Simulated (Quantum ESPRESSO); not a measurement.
# The valence band of BaZrO3 as photoemission sees it, part 8 of 18

Aim: the valence spectrum of BaZrO3 from He I to hard X-rays, and which orbitals make each feature.

Quantum ESPRESSO 7.5; DFT, PBE, plane waves, ultrasoft GBRV pseudopotentials, scalar-relativistic (the session's first sound run).

So far. Step 5 (The base run: bands): On this path the gap is indirect, 3.23 eV, with the valence top at R and the conduction bottom at Γ. The least direct gap is 3.44 eV. Step 6 (With spin–orbit coupling: self-consistent run): The run ends at a pressure of 4.29 GPa.

### 9. With spin–orbit coupling: bands

Level of this step: DFT, PBE, plane waves, norm-conserving PseudoDojo pseudopotentials, with spin-orbit coupling (Quantum ESPRESSO).

The bands are solved at chosen points on the fixed potential.

bands.in reads:

```
&control
  calculation = 'bands'
  prefix = 'pes'
  outdir = './tmp'
  pseudo_dir = './pp'
  verbosity = 'high'
/
&system
  ibrav = 0
  nat = 5
  ntyp = 3
  ecutwfc = 84.0
  ecutrho = 336.0
  occupations = 'smearing'
  nbnd = 68
  smearing = 'fd'
  degauss = 0.00147
  noncolin = .true.
  lspinorb = .true.
/
&electrons
  conv_thr = 3e-08
  mixing_beta = 0.5
  electron_maxstep = 120
  diago_full_acc = .true.
/
ATOMIC_SPECIES
Ba 137.3270 Ba.upf
Zr 91.2240 Zr.upf
O 15.9990 O.upf
CELL_PARAMETERS angstrom
 4.191340000 0.000000000 0.000000000
 0.000000000 4.191340000 0.000000000
 0.000000000 0.000000000 4.191340000
ATOMIC_POSITIONS crystal
Ba 0.000000000 0.000000000 0.000000000
Zr 0.500000000 0.500000000 0.500000000
O 0.500000000 0.500000000 0.000000000
O 0.500000000 0.000000000 0.500000000
O 0.000000000 0.500000000 0.500000000
K_POINTS crystal
92
 0.00000000 0.00000000 0.00000000 1
 0.00000000 0.03333333 0.00000000 1
 0.00000000 0.06666667 0.00000000 1
 0.00000000 0.10000000 0.00000000 1
 0.00000000 0.13333333 0.00000000 1
 0.00000000 0.16666667 0.00000000 1
 ! [... 84 more points ...]
 0.50000000 0.50000000 0.03333333 1
 0.50000000 0.50000000 0.00000000 1
```

Run with:

```
> OMP_NUM_THREADS=1 mpirun -n 4 pw.x -nk 4 -in bands.in > bands.out
```

Output:

```text
[banner, memory and clock lines left out]
Program PWSCF v.7.5 starts

          URL

     Atomic positions and unit cell read from directory:
     ./tmp/pes.save/

     Message from routine setup:
     using ibrav=0 with symmetry is DISCOURAGED, use correct ibrav instead

     G-vector sticks info

     bravais-lattice index     =            0
     lattice parameter (alat)  =       7.9205  a.u.
     unit-cell volume          =     496.8843 (a.u.)^3
     number of atoms/cell      =            5
     number of atomic types    =            3
     number of electrons       =        40.00
     number of Kohn-Sham states=           68
     kinetic-energy cutoff     =      84.0000  Ry
     charge density cutoff     =     336.0000  Ry
     Exchange-correlation= PBE
                           (   1   4   3   4   0   0   0)
     Non magnetic calculation with spin-orbit

     celldm(1)=   7.920485  celldm(2)=   0.000000  celldm(3)=   0.000000
     celldm(4)=   0.000000  celldm(5)=   0.000000  celldm(6)=   0.000000

     crystal axes: (cart. coord. in units of alat)
               a(1) = (   1.000000   0.000000   0.000000 )
               a(2) = (   0.000000   1.000000   0.000000 )
               a(3) = (   0.000000   0.000000   1.000000 )

     reciprocal axes: (cart. coord. in units 2 pi/alat)
               b(1) = (  1.000000  0.000000  0.000000 )
               b(2) = (  0.000000  1.000000  0.000000 )
               b(3) = (  0.000000  0.000000  1.000000 )

     PseudoPot. # 1 for Ba read from file:
     ./pp/Ba.upf
     Pseudo is Norm-conserving + core correction, Zval = 10.0
     Generated using ONCVPSP code by D. R. Hamann
     Using radial grid of 1958 points, 10 beta functions with:
                l(1) =   0
                l(2) =   0
                l(3) =   1
                l(4) =   1
                l(5) =   1
                l(6) =   1
                l(7) =   2
                l(8) =   2
                l(9) =   2
               l(10) =   2

     PseudoPot. # 2 for Zr read from file:
     ./pp/Zr.upf
     Pseudo is Norm-conserving + core correction, Zval = 12.0
     Generated using ONCVPSP code by D. R. Hamann
     Using radial grid of 1622 points, 10 beta functions with:
                l(1) =   0
                l(2) =   0
                l(3) =   1
                l(4) =   1
                l(5) =   1
                l(6) =   1
[...]
PseudoPot. # 3 for O  read from file:
     ./pp/O.upf
     Pseudo is Norm-conserving + core correction, Zval =  6.0
     Generated using ONCVPSP code by D. R. Hamann
     Using radial grid of  936 points,  8 beta functions with:
                l(1) =   0
                l(2) =   0
                l(3) =   1
                l(4) =   1
                l(5) =   1
                l(6) =   1
                l(7) =   2
                l(8) =   2

     atomic species   valence    mass     pseudopotential
     Ba               10.00   137.32700     Ba( 1.00)
     Zr               12.00    91.22400     Zr( 1.00)
     O                 6.00    15.99900     O ( 1.00)

     48 Sym. Ops., with inversion, found

                                    s                        frac. trans.

      isym =  1     identity

 cryst.   s( 1) = (     1          0          0      )
                  (     0          1          0      )
                  (     0          0          1      )

 cart.    s( 1) = (  1.0000000  0.0000000  0.0000000 )
                  (  0.0000000  1.0000000  0.0000000 )
                  (  0.0000000  0.0000000  1.0000000 )

      isym =  2     180 deg rotation - cart. axis [0,0,1]

 cryst.   s( 2) = (    -1          0          0      )
                  (     0         -1          0      )
                  (     0          0          1      )

 cart.    s( 2) = ( -1.0000000  0.0000000  0.0000000 )
                  (  0.0000000 -1.0000000  0.0000000 )
                  (  0.0000000  0.0000000  1.0000000 )

      isym =  3     180 deg rotation - cart. axis [0,1,0]

 cryst.   s( 3) = (    -1          0          0      )
                  (     0          1          0      )
                  (     0          0         -1      )

 cart.    s( 3) = ( -1.0000000  0.0000000  0.0000000 )
                  (  0.0000000  1.0000000  0.0000000 )
                  (  0.0000000  0.0000000 -1.0000000 )

      isym =  4     180 deg rotation - cart. axis [1,0,0]

 cryst.   s( 4) = (     1          0          0      )
                  (     0         -1          0      )
                  (     0          0         -1      )

 cart.    s( 4) = (  1.0000000  0.0000000  0.0000000 )
                  (  0.0000000 -1.0000000  0.0000000 )
                  (  0.0000000  0.0000000 -1.0000000 )

      isym =  5     180 deg rotation - cart. axis [1,1,0]

 cryst.   s( 5) = (     0          1          0      )
[...]
cart.    s( 5) = (  0.0000000  1.0000000  0.0000000 )
[...]
isym =  6     180 deg rotation - cart. axis [1,-1,0]

 cryst.   s( 6) = (     0         -1          0      )
[...]
cart.    s( 6) = (  0.0000000 -1.0000000  0.0000000 )
[...]
isym =  7      90 deg rotation - cart. axis [0,0,-1]

 cryst.   s( 7) = (     0         -1          0      )
[...]
cart.    s( 7) = (  0.0000000  1.0000000  0.0000000 )
[...]
isym =  8      90 deg rotation - cart. axis [0,0,1]

 cryst.   s( 8) = (     0          1          0      )
[...]
cart.    s( 8) = (  0.0000000 -1.0000000  0.0000000 )
[...]
isym =  9     180 deg rotation - cart. axis [1,0,1]

 cryst.   s( 9) = (     0          0          1      )
[...]
cart.    s( 9) = (  0.0000000  0.0000000  1.0000000 )
[...]
isym = 10     180 deg rotation - cart. axis [-1,0,1]

 cryst.   s(10) = (     0          0         -1      )
[...]
cart.    s(10) = (  0.0000000  0.0000000 -1.0000000 )
[...]
isym = 11      90 deg rotation - cart. axis [0,1,0]

 cryst.   s(11) = (     0          0         -1      )
[...]
cart.    s(11) = (  0.0000000  0.0000000  1.0000000 )
[...]
isym = 12      90 deg rotation - cart. axis [0,-1,0]

 cryst.   s(12) = (     0          0          1      )
[...]
cart.    s(12) = (  0.0000000  0.0000000 -1.0000000 )
[...]
isym = 13     180 deg rotation - cart. axis [0,1,1]

 cryst.   s(13) = (    -1          0          0      )
[...]
cart.    s(13) = ( -1.0000000  0.0000000  0.0000000 )
[...]
k(   16) = (   0.0000000   0.5000000   0.0000000), wk =   0.0108696
[...]
cryst. coord.
[...]
k(   85) = (   0.5000000   0.5000000   0.2333333), wk =   0.0108696
        k(   86) = (   0.5000000   0.5000000   0.2000000), wk =   0.0108696
        k(   87) = (   0.5000000   0.5000000   0.1666667), wk =   0.0108696
        k(   88) = (   0.5000000   0.5000000   0.1333333), wk =   0.0108696
        k(   89) = (   0.5000000   0.5000000   0.1000000), wk =   0.0108696
        k(   90) = (   0.5000000   0.5000000   0.0666667), wk =   0.0108696
        k(   91) = (   0.5000000   0.5000000   0.0333333), wk =   0.0108696
        k(   92) = (   0.5000000   0.5000000   0.0000000), wk =   0.0108696

     Dense  grid:    51627 G-vectors     FFT dimensions: (  48,  48,  48)

     Dynamical RAM for                 wfc:      13.41 MB

     Dynamical RAM for     wfc (w. buffer):      13.41 MB

     Dynamical RAM for           str. fact:       2.36 MB

     Dynamical RAM for           local pot:       0.00 MB

     Dynamical RAM for          nlocal pot:      13.80 MB

     Dynamical RAM for                qrad:      11.56 MB

     Dynamical RAM for          rho,v,vnew:      19.58 MB

     Dynamical RAM for           G-vectors:       3.35 MB

     Dynamical RAM for          h,s,v(r/c):       0.85 MB

     Dynamical RAM for          <psi|beta>:       0.29 MB

     Dynamical RAM for                 psi:      26.81 MB

     Dynamical RAM for                hpsi:      26.81 MB

     Dynamical RAM for      wfcinit/wfcrot:      20.21 MB

     The potential is recalculated from file :
     ./tmp/pes.save/charge-density

     Starting wfcs are   54 randomized atomic wfcs +   14 random wfcs

     Band Structure Calculation
     Davidson diagonalization with overlap

     Computing kpt #:     1  of    23 on this pool

     Computing kpt #:     2  of    23 on this pool

     Computing kpt #:     3  of    23 on this pool

     Computing kpt #:     4  of    23 on this pool

     Computing kpt #:     5  of    23 on this pool

     Computing kpt #:     6  of    23 on this pool

     Computing kpt #:     7  of    23 on this pool

     Computing kpt #:     8  of    23 on this pool

     Computing kpt #:     9  of    23 on this pool

     Computing kpt #:    10  of    23 on this pool

     Computing kpt #:    11  of    23 on this pool

     Computing kpt #:    12  of    23 on this pool

     Computing kpt #:    13  of    23 on this pool

     Computing kpt #:    14  of    23 on this pool

     Computing kpt #:    15  of    23 on this pool

     Computing kpt #:    16  of    23 on this pool

     Computing kpt #:    17  of    23 on this pool

     Computing kpt #:    18  of    23 on this pool

     Computing kpt #:    19  of    23 on this pool

     Computing kpt #:    20  of    23 on this pool

     Computing kpt #:    21  of    23 on this pool

     Computing kpt #:    22  of    23 on this pool

     Computing kpt #:    23  of    23 on this pool

     ethr =  7.50E-11,  avg # of iterations = 36.1

     End of band structure calculation

          k = 0.0000 0.0000 0.0000 (  6451 PWs)   bands (ev):

   -37.0410 -37.0410 -16.3928 -16.3928 -15.3007 -15.3007 -14.6738 -14.6738
   -14.6738 -14.6738  -6.3628  -6.3628  -6.0836  -6.0836  -6.0836  -6.0836
    -1.8444  -1.8444   0.1515   0.1515   0.1515   0.1515   8.2985   8.2985
     8.5974   8.5974   8.5974   8.5974   8.9482   8.9482   8.9482   8.9482
     8.9631   8.9631   9.6437   9.6437   9.7689   9.7689   9.7689   9.7689
    13.1299  13.1299  13.1299  13.1299  13.2091  13.2091  14.6486  14.6486
    14.6486  14.6486  15.8958  15.8958  17.4084  17.4084  17.4084  17.4084
    18.4406  18.4406  18.4406  18.4406  18.5808  18.5808  24.8619  24.8619
    25.2105  25.2105  25.2105  25.2105

          k = 0.0000 0.0333 0.0000 (  6467 PWs)   bands (ev):

   -37.0409 -37.0409 -16.3936 -16.3936 -15.3007 -15.3007 -14.6752 -14.6752
   -14.6737 -14.6737  -6.3610  -6.3610  -6.0833  -6.0833  -6.0778  -6.0778
    -1.8431  -1.8431   0.1523   0.1523   0.1531   0.1531   8.2912   8.2912
     8.5843   8.5843   8.5933   8.5933   8.9366   8.9366   8.9386   8.9386
     8.9526   8.9526   9.6281   9.6281   9.7453   9.7453   9.7644   9.7644
    13.1402  13.1402  13.1569  13.1569  13.2298  13.2298  14.6672  14.6672
    14.6675  14.6675  15.9215  15.9215  17.4085  17.4085  17.4467  17.4467
    18.4328  18.4328  18.4459  18.4459  18.5801  18.5801  24.8254  24.8254
    25.1110  25.1110  25.2193  25.2193

          k = 0.0000 0.0667 0.0000 (  6479 PWs)   bands (ev):

[...]
25.0483  25.0483  25.2461  25.2461

          k = 0.0000 0.1000 0.0000 (  6483 PWs)   bands (ev):

[...]
25.0632  25.0632  25.2915  25.2915

          k = 0.0000 0.1333 0.0000 (  6479 PWs)   bands (ev):

[...]
25.1131  25.1131  25.3564  25.3564

          k = 0.0000 0.1667 0.0000 (  6487 PWs)   bands (ev):

[...]
25.1871  25.1871  25.4422  25.4422

          k = 0.0000 0.2000 0.0000 (  6475 PWs)   bands (ev):

[...]
25.2828  25.2828  25.5502  25.5502

          k = 0.0000 0.2333 0.0000 (  6491 PWs)   bands (ev):

[...]
25.3956  25.3956  25.6817  25.6817

          k = 0.0000 0.2667 0.0000 (  6483 PWs)   bands (ev):

[...]
25.4294  25.4294  25.7116  25.7116

          k = 0.0000 0.3000 0.0000 (  6475 PWs)   bands (ev):

[...]
24.8665  24.8665  25.7673  25.7673

          k = 0.0000 0.3333 0.0000 (  6499 PWs)   bands (ev):

[...]
24.2090  24.2090  25.9598  25.9598

          k = 0.0000 0.3667 0.0000 (  6491 PWs)   bands (ev):

[...]
23.5806  23.5806  26.1076  26.1076

          k = 0.0000 0.4000 0.0000 (  6479 PWs)   bands (ev):

[...]
23.0516  23.0516  25.9414  25.9414

          k = 0.0000 0.4333 0.0000 (  6459 PWs)   bands (ev):

[...]
22.8016  22.8016  25.8167  25.8167

          k = 0.0000 0.4667 0.0000 (  6456 PWs)   bands (ev):

[...]
22.7225  22.7225  25.7392  25.7392

          k = 0.0000 0.5000 0.0000 (  6480 PWs)   bands (ev):

[...]
22.7011  22.7011  25.7130  25.7130

          k = 0.0333 0.5000 0.0000 (  6462 PWs)   bands (ev):

[...]
22.7054  22.7054  25.7282  25.7282

          k = 0.0667 0.5000 0.0000 (  6470 PWs)   bands (ev):

[...]
22.7172  22.7172  25.7739  25.7739

          k = 0.1000 0.5000 0.0000 (  6458 PWs)   bands (ev):

[...]
22.7338  22.7338  25.8493  25.8493

          k = 0.1333 0.5000 0.0000 (  6448 PWs)   bands (ev):

[...]
22.7514  22.7514  25.9513  25.9513

          k = 0.1667 0.5000 0.0000 (  6458 PWs)   bands (ev):

[...]
22.7664  22.7664  25.6967  25.6967

          k = 0.2000 0.5000 0.0000 (  6458 PWs)   bands (ev):

[...]
22.7763  22.7763  25.2738  25.2738

          k = 0.2333 0.5000 0.0000 (  6444 PWs)   bands (ev):

[...]
22.7802  22.7802  24.8609  24.8609

          k = 0.2667 0.5000 0.0000 (  6440 PWs)   bands (ev):

[...]
22.7788  22.7788  24.4626  24.4626

          k = 0.3000 0.5000 0.0000 (  6450 PWs)   bands (ev):

   -37.0355 -37.0355 -16.5001 -16.5001 -15.2500 -15.2500 -14.8727 -14.8727
   -14.7297 -14.7297  -6.2767  -6.2767  -5.6102  -5.6102  -5.2118  -5.2118
    -1.7741  -1.7741   0.1198   0.1198   0.2566   0.2566   6.2597   6.2597
     6.5893   6.5893   7.0843   7.0843   7.7305   7.7305   7.7746   7.7746
     8.7580   8.7580   8.8812   8.8812   9.2269   9.2269   9.6351   9.6351
    14.9283  14.9283  15.6267  15.6267  15.9842  15.9842  16.9325  16.9325
    17.2773  17.2773  18.1001  18.1001  18.4871  18.4871  18.5768  18.5768
    18.8152  18.8152  20.6274  20.6274  21.2072  21.2072  21.6981  21.6981
    22.7737  22.7737  24.0839  24.0839

          k = 0.3333 0.5000 0.0000 (  6454 PWs)   bands (ev):

[... further rows ...]
```

It took 3.5 min on 4 MPI ranks of Intel Xeon at 2.80GHz (Skylake/Cascade Lake), shared host.

This step gave:

```
gap on the path              : 3.188 eV
least direct gap on the path : 3.361 eV
valence top on path          : 2.00e-4 eV
```

The electronic bands at the labelled points (eV, zero at the valence-band maximum; v1 is the highest filled band, c1 the lowest empty one):

| point | v4 | v3 | v2 | v1 | c1 | c2 | c3 | c4 |
| --- | --- | --- | --- | --- | --- | --- | --- | --- |
| Γ | -0.17 | -0.17 | -0.17 | -0.17 | 3.19 | 3.19 | 3.19 | 3.19 |
| 0.47 of the way | -0.39 | -0.39 | -0.31 | -0.31 | 3.38 | 3.38 | 4.26 | 4.26 |
| X | -0.49 | -0.49 | -0.40 | -0.40 | 3.63 | 3.63 | 5.68 | 5.68 |
| 0.53 of the way | -0.69 | -0.69 | -0.40 | -0.40 | 4.78 | 4.78 | 5.68 | 5.68 |
| M | -0.79 | -0.79 | -0.07 | -0.07 | 5.66 | 5.66 | 5.71 | 5.71 |
| 0.53 of the way | -0.55 | -0.55 | -0.53 | -0.53 | 4.36 | 4.36 | 4.44 | 4.44 |
| Γ | -0.17 | -0.17 | -0.17 | -0.17 | 3.19 | 3.19 | 3.19 | 3.19 |
| 0.47 of the way | -0.69 | -0.69 | -0.57 | -0.57 | 4.81 | 4.81 | 4.87 | 4.87 |
| R | 0.00 | 0.00 | 0.00 | 0.00 | 6.02 | 6.02 | 6.02 | 6.02 |
| 0.53 of the way | -0.60 | -0.60 | -0.50 | -0.50 | 5.15 | 5.15 | 5.87 | 5.87 |
| X | -0.49 | -0.49 | -0.40 | -0.40 | 3.63 | 3.63 | 5.68 | 5.68 |
| jump to R | 0.00 | 0.00 | 0.00 | 0.00 | 6.02 | 6.02 | 6.02 | 6.02 |
| 0.47 of the way | -0.44 | -0.44 | -0.04 | -0.04 | 6.04 | 6.04 | 6.06 | 6.06 |
| M | -0.79 | -0.79 | -0.07 | -0.07 | 5.66 | 5.66 | 5.71 | 5.71 |

The two runs compared:

| quantity | this run | base run | difference |
| --- | --- | --- | --- |
| gap on the path (eV) | 3.1883 | 3.2349 | -0.0466 |
| least direct gap on the path (eV) | 3.361 | 3.4413 | -0.0803 |

One result that differs is the least direct gap on the path, 3.36 eV against 3.44 eV.

[end of part 8 of 18]

[Logs are printed without paths, hosts, clocks, repeated set-up lines and the standing remarks that a program may print on its own settings, such as how far it seeks lower states.]

[Hosts, paths, dates, database ids (printed as entryN), source tags and the programs' standing remarks are cut or masked in the printed files.]

[Maps of the electrostatic potential energy from the unnamed code leave out the sawtooth potential of an applied field or a dipole correction, so their vacuum need not be flat; work functions include it.]

[Peak lists hold at most the 14 tallest peaks of each spectrum; further lines can be left out.]
